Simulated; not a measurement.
**SiO2 (P3_221): H_i (8-fold void), q = +1**

One charge state (+1) of a hydrogen interstitial in SiO2 (P3_221), run in a cell of 72 host atoms with 1 H put in.

Main program and level: unnamed code; plane-wave PAW DFT, PBEsol, HSE06 and PBE0; relaxation and single points of a defect supercell at fixed charge in a uniform background.

## (1) The structure

The cell holds 73 atoms: 24 Si, 48 O and 1 H. Cell: a = 9.896 Å, b = 9.896 Å, c = 10.882 Å, α = 90.0°, β = 90.0°, γ = 120.0°. It derives from SiO2 (space group P3_221). Nearest the centre at fractional (1.000, 0.174, 0.417): H73 at 0.00 Å, O53 at 2.28 Å, O4 at 2.28 Å, O59 at 2.28 Å, O7 at 2.28 Å, O15 at 2.39 Å, O45 at 2.39 Å, Si11 at 2.48 Å. The cell carries charge +1.

As a file:

```xyz
73
Lattice="9.8965 0.0000 0.0000 -4.9482 8.5706 0.0000 0.0000 0.0000 10.8825" Properties=species:S:1:pos:R:3 pbc="T T T"
Si   -1.1635    2.0152    1.8137
Si    1.3106    2.2701    0.0000
Si    2.3270    0.0000    3.6275
O    -1.0939    3.1405    2.9817
O     0.7926    3.6624    4.7954
O     0.3013    1.7677    1.1679
O     1.3802    1.1448    4.2733
O     2.7754    2.5176    0.6458
O     3.2668    0.6229    2.4595
Si   -1.1635    2.0152    7.2550
Si    1.3106    2.2701    5.4412
Si    2.3270    0.0000    9.0687
O    -1.0939    3.1405    8.4229
O     0.7926    3.6624   10.2367
O     0.3013    1.7677    6.6092
O     1.3802    1.1448    9.7145
O     2.7754    2.5176    6.0870
O     3.2668    0.6229    7.9008
Si   -3.6376    6.3005    1.8137
Si   -1.1635    6.5554    0.0000
Si   -0.1471    4.2853    3.6275
O    -3.5680    7.4258    2.9817
O    -1.6815    7.9477    4.7954
O    -2.1728    6.0530    1.1679
O    -1.0939    5.4301    4.2733
O     0.3013    6.8029    0.6458
O     0.7926    4.9082    2.4595
Si   -3.6376    6.3005    7.2550
Si   -1.1635    6.5554    5.4412
Si   -0.1471    4.2853    9.0687
O    -3.5680    7.4258    8.4229
O    -1.6815    7.9477   10.2367
O    -2.1728    6.0530    6.6092
O    -1.0939    5.4301    9.7145
O     0.3013    6.8029    6.0870
O     0.7926    4.9082    7.9008
Si    3.7848    2.0152    1.8137
Si    6.2589    2.2701    0.0000
Si    7.2752    0.0000    3.6275
O     3.8543    3.1405    2.9817
O     5.7409    3.6624    4.7954
O     5.2495    1.7677    1.1679
O     6.3284    1.1448    4.2733
O     7.7236    2.5176    0.6458
O     8.2150    0.6229    2.4595
Si    3.7848    2.0152    7.2550
Si    6.2589    2.2701    5.4412
Si    7.2752    0.0000    9.0687
O     3.8543    3.1405    8.4229
O     5.7409    3.6624   10.2367
O     5.2495    1.7677    6.6092
O     6.3284    1.1448    9.7145
O     7.7236    2.5176    6.0870
O     8.2150    0.6229    7.9008
Si    1.3106    6.3005    1.8137
Si    3.7848    6.5554    0.0000
Si    4.8011    4.2853    3.6275
O     1.3802    7.4258    2.9817
O     3.2668    7.9477    4.7954
O     2.7754    6.0530    1.1679
O     3.8543    5.4301    4.2733
O     5.2495    6.8029    0.6458
O     5.7409    4.9082    2.4595
Si    1.3106    6.3005    7.2550
Si    3.7848    6.5554    5.4412
Si    4.8011    4.2853    9.0687
O     1.3802    7.4258    8.4229
O     3.2668    7.9477   10.2367
O     2.7754    6.0530    6.6092
O     3.8543    5.4301    9.7145
O     5.2495    6.8029    6.0870
O     5.7409    4.9082    7.9008
H     9.0367    1.4892    4.5344
```

The host's dielectric constants go in as inputs: (2.49, 2.49, 2.52) for the electrons alone, (4.63, 4.63, 4.85) with the ions, from a response run on this crystal (DFPT, PBEsol) at that run's own cell.

The cell's shortest repeat is 9.9 Å.

## (2) Relaxation, PBEsol

Random displacements of about 0.05 Å break the site symmetry at the start, so that the relaxation can reach a distorted minimum if there is one. Forces are taken at one point at (¼, ¼, ¼). The cell holds 1 electron fewer than the neutral one, with a uniform background that keeps it neutral on the whole.

Contents of qp1.relax/input.yaml:

```yaml
crystal:
  lattice:
    - [4.94823701, 0.0, 0.0]
    - [-2.4741185, 4.28529895, 0.0]
    - [0.0, 0.0, 5.44124108]
  atoms:
    - { symbol: Si, position: [0.0, 0.470263, 0.333333] }
    - { symbol: Si, position: [0.529737, 0.529737, 0.0] }
    - { symbol: Si, position: [0.470263, 0.0, 0.666667] }
    - { symbol: O, position: [0.145358, 0.732865, 0.547981] }
    - { symbol: O, position: [0.587508, 0.854642, 0.881314] }
    - { symbol: O, position: [0.267135, 0.412492, 0.214648] }
    - { symbol: O, position: [0.412492, 0.267135, 0.785352] }
    - { symbol: O, position: [0.854642, 0.587508, 0.118686] }
    - { symbol: O, position: [0.732865, 0.145358, 0.452019] }
  supercell: [2, 2, 2]
  defects:
    - { interstitial: { symbol: H, position: [1.0, 0.173757, 0.416667] } }
total_charge: 1
basis:
  ecutwfc: 420
  xc_grid: 2
hamiltonian:
  xc: pbesol
  pseudopotentials: { kind: paw, paw: { folder: soft_1 }, xc_functional: pbe }
kpoints:
  mp_grid: { grid: [1, 1, 1], shift: [0.25, 0.25, 0.25] }
scf:
  occupations: { method: fixed }
  max_iter: 60
output:
  forces: true
  charged_corrections:
    epsilon: [2.49, 2.49, 2.52]
    static_epsilon: [4.63, 4.63, 4.85]
    defect_position: [1.0, 0.17373, 0.416667]
relax:
  f_tol: 0.02
  max_steps: 60
  random_displacement: { amplitude: 0.05, seed: 1088 }
checkpoint:
  write: "../qp1.relax.run"
  compress: false
  write_wavefunctions: true
  write_every: 100000
```

On the command line:

```sh
$ dft run input.yaml --threads 8 --pin off --max-ram 18841MiB --backend cpu --events-out ev --progress --plain --runs-dir out
```

Numbers of over 12 decimals in the logs are rounded to 6 here.

The program printed:

```text
[... repeated set-up lines and file paths are left out, and long positions are rounded to six places ...]
Engine: dft, aarch64-unknown-linux-gnu
Pseudopotentials: kind: paw
Pseudopotential: Si, paw, valence charge 4, recommended cutoff 420 eV (normal), soft_1/Si.paw
Pseudopotential: O, paw, valence charge 6, recommended cutoff 420 eV (normal), soft_1/O.paw
Pseudopotential: H, paw, valence charge 1, recommended cutoff 420 eV (normal), soft_1/H.paw
Functional definition: PBEsol
  exchange = pbesol_x
  correlation = pbesol_c
Crystal: 73 atoms, lattice volume = 923.038 Å³
Basis set: ecut = 420 eV, 18049 PW (Γ), exchange–correlation on 144×144×150 points (8 copies of the dense FFT grid, shifted against one another)
Bands: 265, of which v1, the nominal top of the filled ones, is band 192 counted from 1 (191 counted from 0)
Symmetry: 1 space group operations
k-points: 1
Non-local potential: Si, projectors of the file, l = 0: 2, l = 1: 2, l = 2: 1
Non-local potential: O, projectors of the file, l = 0: 2, l = 1: 2, l = 2: 1
Non-local potential: H, projectors of the file, l = 0: 2, l = 1: 1
PAW form: soft (Blöchl's): semilocal exchange-correlation on the pseudo side does not see the compensation charge
PAW frozen core: Si, regenerated for the run's functional, and the local potential with it (the file was generated under x = pbe(κ = 0.804, μ = 0.219515), c = pbe(β = 0.066725))
PAW frozen core: O, regenerated for the run's functional, and the local potential with it (the file was generated under x = pbe(κ = 0.804, μ = 0.219515), c = pbe(β = 0.066725))
PAW one-centre angular grid: Si, 110 points (default); XC on 64 Gauss nodes
PAW one-centre angular grid: O, 110 points (default); XC on 64 Gauss nodes
PAW one-centre angular grid: H, 110 points (default); XC on 64 Gauss nodes
Initial density: superposition of atomic densities (chi_scale 0.1, normalization cell), built separately for each of the 2 bonded fragments (scf.initial_density.interfragment_charge_transfer: auto; true builds it for the cell as a whole; [...]
Initial wavefunctions: pseudopotential atomic-orbital guess
Functional: x = pbesol(κ = 0.804, μ = 0.123457), c = pbesol(β = 0.046)
SCF iter   1: F=—  HF=-41973.001844 eV  |F-HF|=—  |Δ(HF+E_count)|=         —  Δρ=1.29e-1  dr2=1.43e2  ethr=3.10e-3  ⟨swp⟩=5.0  Hψ=867  notcnv=0  defer=69
preconditioner: auto → Resta (q_TF=auto, 2.357 Å⁻¹)  ε∞=2.8  [insulator: Δε(μ)=4.689 eV  Ē_g=17.909 eV  n_scr=212 (ndim 8)  ℏωp=24.0 eV  f_vac=0.005  ε∞_Penn≈2.8]
SCF iter   2: F=—  HF=-41933.306040 eV  |F-HF|=—  |Δ(HF+E_count)|=    3.97e1  Δρ=4.44e-2  dr2=7.86e0  ethr=3.10e-3  ⟨swp⟩=4.0  Hψ=619  notcnv=0  defer=69
SCF iter   3: F=—  HF=-41932.266125 eV  |F-HF|=—  |Δ(HF+E_count)|=    1.04e0  Δρ=2.15e-2  dr2=2.36e0  ethr=2.05e-3  ⟨swp⟩=2.0  Hψ=275  notcnv=0  defer=71
SCF iter   4: F=—  HF=-41932.189627 eV  |F-HF|=—  |Δ(HF+E_count)|=   7.65e-2  Δρ=3.52e-3  dr2=1.04e-1  ethr=6.14e-4  ⟨swp⟩=3.0  Hψ=391  notcnv=0  defer=71
SCF iter   5: F=—  HF=-41932.215154 eV  |F-HF|=—  |Δ(HF+E_count)|=   2.55e-2  Δρ=2.80e-3  dr2=6.43e-2  ethr=2.71e-5  ⟨swp⟩=3.0  Hψ=393  notcnv=0  defer=71
SCF iter   6: F=—  HF=-41932.214044 eV  |F-HF|=—  |Δ(HF+E_count)|=   1.11e-3  Δρ=9.88e-4  dr2=7.94e-3  ethr=1.68e-5  ⟨swp⟩=2.0  Hψ=371  notcnv=0  defer=71
SCF iter   7: F=—  HF=-41932.215829 eV  |F-HF|=—  |Δ(HF+E_count)|=   1.79e-3  Δρ=5.17e-4  dr2=2.22e-3  ethr=2.07e-6  ⟨swp⟩=2.0  Hψ=409  notcnv=0  defer=71
SCF iter   8: F=—  HF=-41932.216335 eV  |F-HF|=—  |Δ(HF+E_count)|=   5.06e-4  Δρ=8.37e-5  dr2=6.38e-5  ethr=5.78e-7  ⟨swp⟩=2.0  Hψ=391  notcnv=0  defer=71
SCF iter   9: F=—  HF=-41932.216445 eV  |F-HF|=—  |Δ(HF+E_count)|=   1.10e-4  Δρ=6.50e-5  dr2=3.65e-5  ethr=2.60e-9  ⟨swp⟩=5.0  Hψ=982  notcnv=0
SCF iter  10: F=-41932.216447 eV  HF=-41932.216446 eV  |F-HF|=8.40e-7  |Δ(HF+E_count)|=   9.88e-7  Δρ=1.68e-5  dr2=2.22e-6  ethr=2.60e-9  ⟨swp⟩=3.0  Hψ=972  notcnv=0
SCF 1 converged in 10 iterations: F = -41932.216447 eV  dr2 = 2.22e-6
  greatest PAW one-centre occupation: 0.864 electrons in one spin orbital (limit 2), on the O atom at site 69 (counted from 0), in its partial waves of l = 0
relax step   1: F+E_penalty+E_count = -41932.21644660 eV  Δ(F+E_penalty+E_count) = +0.000e0 eV  max|allowed force component| = 5.534e0 eV/Å  Δτ_max = 0.0000 Å  (10 SCF iters, dr2 threshold 1.00e-5 eV, accepted)
[... the SCF cycles and remarks between the steps are left out from here to the last step ...]
relax step   2: F+E_penalty+E_count = -41934.22792224 eV  Δ(F+E_penalty+E_count) = -2.011e0 eV  max|allowed force component| = 3.601e0 eV/Å  Δτ_max = 0.1643 Å  (6 SCF iters, dr2 threshold 1.00e-4 eV, accepted)
relax step   3: F+E_penalty+E_count = -41935.74619036 eV  Δ(F+E_penalty+E_count) = -1.518e0 eV  max|allowed force component| = 9.787e-1 eV/Å  Δτ_max = 0.1952 Å  (7 SCF iters, dr2 threshold 1.00e-4 eV, accepted)
relax step   4: F+E_penalty+E_count = -41936.17386797 eV  Δ(F+E_penalty+E_count) = -4.277e-1 eV  max|allowed force component| = 1.526e0 eV/Å  Δτ_max = 0.1938 Å  (6 SCF iters, dr2 threshold 7.07e-5 eV, accepted)
relax step   5: F+E_penalty+E_count = -41936.68849538 eV  Δ(F+E_penalty+E_count) = -5.146e-1 eV  max|allowed force component| = 2.083e0 eV/Å  Δτ_max = 0.1953 Å  (6 SCF iters, dr2 threshold 1.00e-4 eV, accepted)
relax step   6: F+E_penalty+E_count = -41937.34257769 eV  Δ(F+E_penalty+E_count) = -6.541e-1 eV  max|allowed force component| = 2.595e0 eV/Å  Δτ_max = 0.1950 Å  (6 SCF iters, dr2 threshold 1.00e-4 eV, accepted)
relax step   7: F+E_penalty+E_count = -41938.08965179 eV  Δ(F+E_penalty+E_count) = -7.471e-1 eV  max|allowed force component| = 2.659e0 eV/Å  Δτ_max = 0.1948 Å  (5 SCF iters, dr2 threshold 1.00e-4 eV, accepted)
relax step   8: F+E_penalty+E_count = -41938.68529918 eV  Δ(F+E_penalty+E_count) = -5.956e-1 eV  max|allowed force component| = 1.992e0 eV/Å  Δτ_max = 0.1946 Å  (6 SCF iters, dr2 threshold 1.00e-4 eV, accepted)
relax step   9: F+E_penalty+E_count = -41938.65684056 eV  Δ(F+E_penalty+E_count) = +2.846e-2 eV  max|allowed force component| = 5.490e0 eV/Å  Δτ_max = 0.1984 Å  (6 SCF iters, dr2 threshold 1.00e-4 eV, rejected (line search))
relax step  10: F+E_penalty+E_count = -41938.93583068 eV  Δ(F+E_penalty+E_count) = -2.505e-1 eV  max|allowed force component| = 1.611e0 eV/Å  Δτ_max = 0.0992 Å  (8 SCF iters, accepted)
relax step  11: F+E_penalty+E_count = -41939.09584820 eV  Δ(F+E_penalty+E_count) = -1.600e-1 eV  max|allowed force component| = 1.367e-1 eV/Å  Δτ_max = 0.0965 Å  (5 SCF iters, dr2 threshold 1.00e-4 eV, accepted)
relax step  12: F+E_penalty+E_count = -41939.14341834 eV  Δ(F+E_penalty+E_count) = -4.757e-2 eV  max|allowed force component| = 1.523e-1 eV/Å  Δτ_max = 0.1500 Å  (7 SCF iters, dr2 threshold 1.17e-6 eV, accepted)
relax step  13: F+E_penalty+E_count = -41939.17066245 eV  Δ(F+E_penalty+E_count) = -2.724e-2 eV  max|allowed force component| = 2.526e-1 eV/Å  Δτ_max = 0.1955 Å  (7 SCF iters, dr2 threshold 1.45e-6 eV, accepted)
relax step  14: F+E_penalty+E_count = -41939.18364193 eV  Δ(F+E_penalty+E_count) = -1.298e-2 eV  max|allowed force component| = 2.962e-1 eV/Å  Δτ_max = 0.0904 Å  (5 SCF iters, dr2 threshold 6.38e-5 eV, accepted)
relax step  15: F+E_penalty+E_count = -41939.20262856 eV  Δ(F+E_penalty+E_count) = -1.899e-2 eV  max|allowed force component| = 1.204e-1 eV/Å  Δτ_max = 0.0844 Å  (4 SCF iters, dr2 threshold 8.77e-5 eV, accepted)
relax step  16: F+E_penalty+E_count = -41939.20743039 eV  Δ(F+E_penalty+E_count) = -4.802e-3 eV  max|allowed force component| = 1.359e-1 eV/Å  Δτ_max = 0.0404 Å  (7 SCF iters, dr2 threshold 2.39e-6 eV, accepted)
relax step  17: F+E_penalty+E_count = -41939.20857287 eV  Δ(F+E_penalty+E_count) = -1.142e-3 eV  max|allowed force component| = 9.581e-2 eV/Å  Δτ_max = 0.0187 Å  (5 SCF iters, dr2 threshold 3.05e-6 eV, accepted)
relax step  18: F+E_penalty+E_count = -41939.20873245 eV  Δ(F+E_penalty+E_count) = -1.596e-4 eV  max|allowed force component| = 5.129e-2 eV/Å  Δτ_max = 0.0187 Å  (5 SCF iters, dr2 threshold 4.56e-6 eV, accepted)
relax step  19: F+E_penalty+E_count = -41939.20941323 eV  Δ(F+E_penalty+E_count) = -6.808e-4 eV  max|allowed force component| = 1.379e-2 eV/Å  Δτ_max = 0.0112 Å  (5 SCF iters, dr2 threshold 7.54e-7 eV, accepted)
iter 1 solved again at ethr=1.50e-10 eV; its pass at ethr=3.10e-3 eV (dr2=5.77e-7 eV) is discarded
SCF iter   1: F=—  HF=-41939.209356 eV  |F-HF|=—  |Δ(HF+E_count)|=         —  Δρ=8.97e-6  dr2=5.77e-7  ethr=1.50e-10  ⟨swp⟩=1.0  Hψ=603  notcnv=0  defer=69
SCF iter   2: F=—  HF=-41939.209413 eV  |F-HF|=—  |Δ(HF+E_count)|=   5.70e-5  Δρ=3.76e-6  dr2=1.42e-7  ethr=1.50e-10  ⟨swp⟩=2.0  Hψ=388  notcnv=0  defer=69
SCF iter   3: F=-41939.209413 eV  HF=-41939.209413 eV  |F-HF|=3.64e-8  |Δ(HF+E_count)|=   8.83e-8  Δρ=1.90e-6  dr2=4.28e-8  ethr=2.60e-11  ⟨swp⟩=4.0  Hψ=740  notcnv=0
SCF 20 converged in 3 iterations: F = -41939.209413 eV  dr2 = 4.28e-8
relax step  20: F+E_penalty+E_count = -41939.20941341 eV  Δ(F+E_penalty+E_count) = -1.751e-7 eV  max|allowed force component| = 1.370e-2 eV/Å  Δτ_max = 0.0000 Å  (3 SCF iters, accepted)
NSCF: frozen V_eff on 1 k-points
the band table was solved once a step of the walk had ended and its energy, with any forces and stress, was formed, with the checks that follow a solve (1441 applications of the Hamiltonian). They found nothing against the state; [...]
SCF converged after 3 iterations
Free energy (F): -41939.209413 eV
Harris-Foulkes:  -41939.209413 eV  (|F-HF|=3.64e-8)
Internal energy: -41939.209413 eV  (E = F + TS)
E sigma→0 (E₀):  -41939.209413 eV
Fermi energy:    2.293498 eV
--- Per-component energies (eV) ---
  E_band       = -1740.581675
  E_kinetic    = 9291.468201
  E_local      = -23545.017166  (includes V_loc(G=0)·N_el)
  E_nonlocal   = 3058.297908
  E_hartree    = 8586.252829
  E_xc         = -4758.646994
  E_vxc        = -5531.983749  (∫ρ·V_xc dr)
  E_paw        = -19534.826636  (= ΣΔE_a)
  E_vpaw       = -2185.892486  (= ΣTr[D̂ρ^β])
  E_aug_tail   = 0.039230  (compensation charges beyond the density's cutoff)
  E_ewald      = -15039.228063
  E_core_change = 2.451277  (= ΣΔE_core)
  E_smearing   = -0.000000  (= −TS)
  E_closure    = -0.000000  (closes the sum)
  E_deformation_potential = 11.701087  (in the stress; not in F)
  Σ components = -41939.209413   (vs F -41939.209413, Δ=0.00e0)
--- Forces (eV/Å), atoms counted from 1 ---
  atom   1  Si     0.00122277    -0.00128074     0.00009068
  atom   2  Si     0.00026028     0.00133608    -0.00025795
  [... 1 atom left out ...]
  atom   4  O      0.00002648     0.00314164     0.00083357
  atom   5  O     -0.00185969     0.00190835     0.00084236
  [... 1 atom left out ...]
  atom   7  O      0.00188087     0.00455697     0.00147131
  [... 3 atoms left out ...]
  atom  11  Si    -0.00140166    -0.00125678     0.00142680
  [... 3 atoms left out ...]
  atom  15  O      0.00276779     0.00131615    -0.00029526
  [... 23 atoms left out ...]
  atom  39  Si    -0.00389733     0.00208406    -0.00279732
  [... 5 atoms left out ...]
  atom  45  O      0.00379202    -0.00027731     0.00412721
  [... 7 atoms left out ...]
  atom  53  O     -0.00016298    -0.00156781     0.00093887
  [... 5 atoms left out ...]
  atom  59  O     -0.01303146    -0.01125659     0.00403301
  [... 13 atoms left out ...]
  atom  73  H      0.01369824    -0.00504404    -0.01005748
  max |Σ_I F_I| component: 5.17e-5 eV/Å
--- Charged-cell corrections in eV (Makov–Payne, q = +1.000 e, ε = [4.630, 4.630, 4.850]) ---
  F (periodic)     = -41939.209413  (uncorrected; the corrections below are reported, never added to it)
  E_corr1          = +0.446651  (monopole, q²α_M/2ε̄L, of the cell on which ε is isotropic)
  F Makov-Payne    = -41938.762762  (F + E_corr1; no measured alignment; for a localised charge, not one spread in a band: unchecked)
  no potential alignment in this run, which stands beside a crystal: run the host's input off dft write-host-input, and read the two finished runs by dft place-levels (neither reads a slab, a wire or a sheet, whose cell leaves a vacuum)
--- Band table (eV) ---
  k-point 0: bands = ["-17.9969", "-16.7825", "-16.7026", "-16.6166", [... 257 left out ...] "13.9502", "14.0057", "14.0495", "14.1080"]
--- Relaxed structure (20 steps of the walk, 19 accepted, 0 SCFs on fresh bases) ---
  F+E_penalty+E_count = -41939.20941341 eV   max|allowed force component| = 1.370e-2 eV/Å
  atoms:
    - { symbol: Si, position: [4.429092537032442e-5, 0.248837, 0.157413] }
    - { symbol: Si, position: [0.267723, 0.272283, -0.006747] }
    [... 1 atom left out ...]
    - { symbol: O, position: [0.069272, 0.371682, 0.270310] }
    - { symbol: O, position: [0.285511, 0.412053, 0.433751] }
    [... 1 atom left out ...]
    - { symbol: O, position: [0.157083, 0.103386, 0.403998] }
    [... 3 atoms left out ...]
    - { symbol: Si, position: [0.249700, 0.252943, 0.501572] }
    [... 3 atoms left out ...]
    - { symbol: O, position: [0.131545, 0.210816, 0.616008] }
    [... 23 atoms left out ...]
    - { symbol: Si, position: [0.746995, 0.006060, 0.325751] }
    [... 5 atoms left out ...]
    - { symbol: O, position: [0.868665, 0.081419, 0.215291] }
    [... 7 atoms left out ...]
    - { symbol: O, position: [0.931306, 0.302069, 0.562373] }
    [... 5 atoms left out ...]
    - { symbol: O, position: [0.844949, 0.943844, 0.424905] }
    [... 13 atoms left out ...]
    - { symbol: H, position: [-0.034032, 0.007077, 0.417094] }
```

Elapsed: 1.8 min, on 8 threads of Arm Neoverse V2, shared host; peak memory 1.6 GiB.

The steps of the relaxation:

```
step  energy less that of the first step (eV)  largest force component (eV/Å)
   1                                   0.0000                          5.5338
   2                                  -2.0115                          3.6012
   3                                  -3.5297                          0.9787
   4                                  -3.9574                          1.5256
   5                                  -4.4720                          2.0831
   6                                  -5.1261                          2.5947
   7                                  -5.8732                          2.6594
   8                                  -6.4689                          1.9917
   9                                  -6.4404                          5.4898
  10                                  -6.7194                          1.6115
  11                                  -6.8794                          0.1367
  12                                  -6.9270                          0.1523
  13                                  -6.9542                          0.2526
  14                                  -6.9672                          0.2962
  15                                  -6.9862                          0.1204
  16                                  -6.9910                          0.1359
  17                                  -6.9921                          0.0958
  18                                  -6.9923                          0.0513
  19                                  -6.9930                          0.0138
  20                                  -6.9930                          0.0137
```

Relaxation step 9 was tried and not accepted.

The atoms that moved most (Å, from the sites as typed, ahead of the random displacement, the mean shift of all atoms taken out):

| atom | dx | dy | dz | length |
| --- | --- | --- | --- | --- |
| H73 | 0.495 | -1.427 | 0.012 | 1.511 |
| O59 | 0.432 | 0.143 | -0.165 | 0.483 |
| O7 | -0.331 | -0.257 | 0.130 | 0.439 |
| O69 | -0.046 | 0.255 | -0.152 | 0.300 |
| O58 | 0.235 | -0.114 | 0.142 | 0.297 |
| O17 | -0.018 | -0.220 | -0.131 | 0.257 |
| O9 | -0.191 | 0.111 | 0.108 | 0.246 |
| O50 | -0.230 | -0.047 | 0.014 | 0.236 |

The largest force component ends at 0.0137 eV/Å, within the tolerance of 0.02 eV/Å. The energy fell by 6.99 eV, counted from the randomly displaced start.

Neighbours of H73 at the end:

```
atom  distance (Å)
 O59         1.041
  O7         1.644
Si65         2.347
Si39         2.380
 O71         2.532
 O22         2.640
 O45         2.646
 Si3         2.709
```

Among the atoms that came to bonding distance: O59–H73 1.04 Å (from 2.28).

[end of part 1 of 3]

[Logs are printed without paths, hosts, clocks, repeated set-up lines and the standing remarks that a program may print on its own settings, such as how far it seeks lower states.]

[Hosts, paths, dates, database ids (printed as entryN), source tags and the programs' standing remarks are cut or masked in the printed files.]

[A defect's name tells the site on which it was built; relaxed atoms can leave that site.]

[For some hosts the program warned that the k-mesh of the response run may be too coarse for force constants and the static dielectric constant; such warnings are not shown here.]
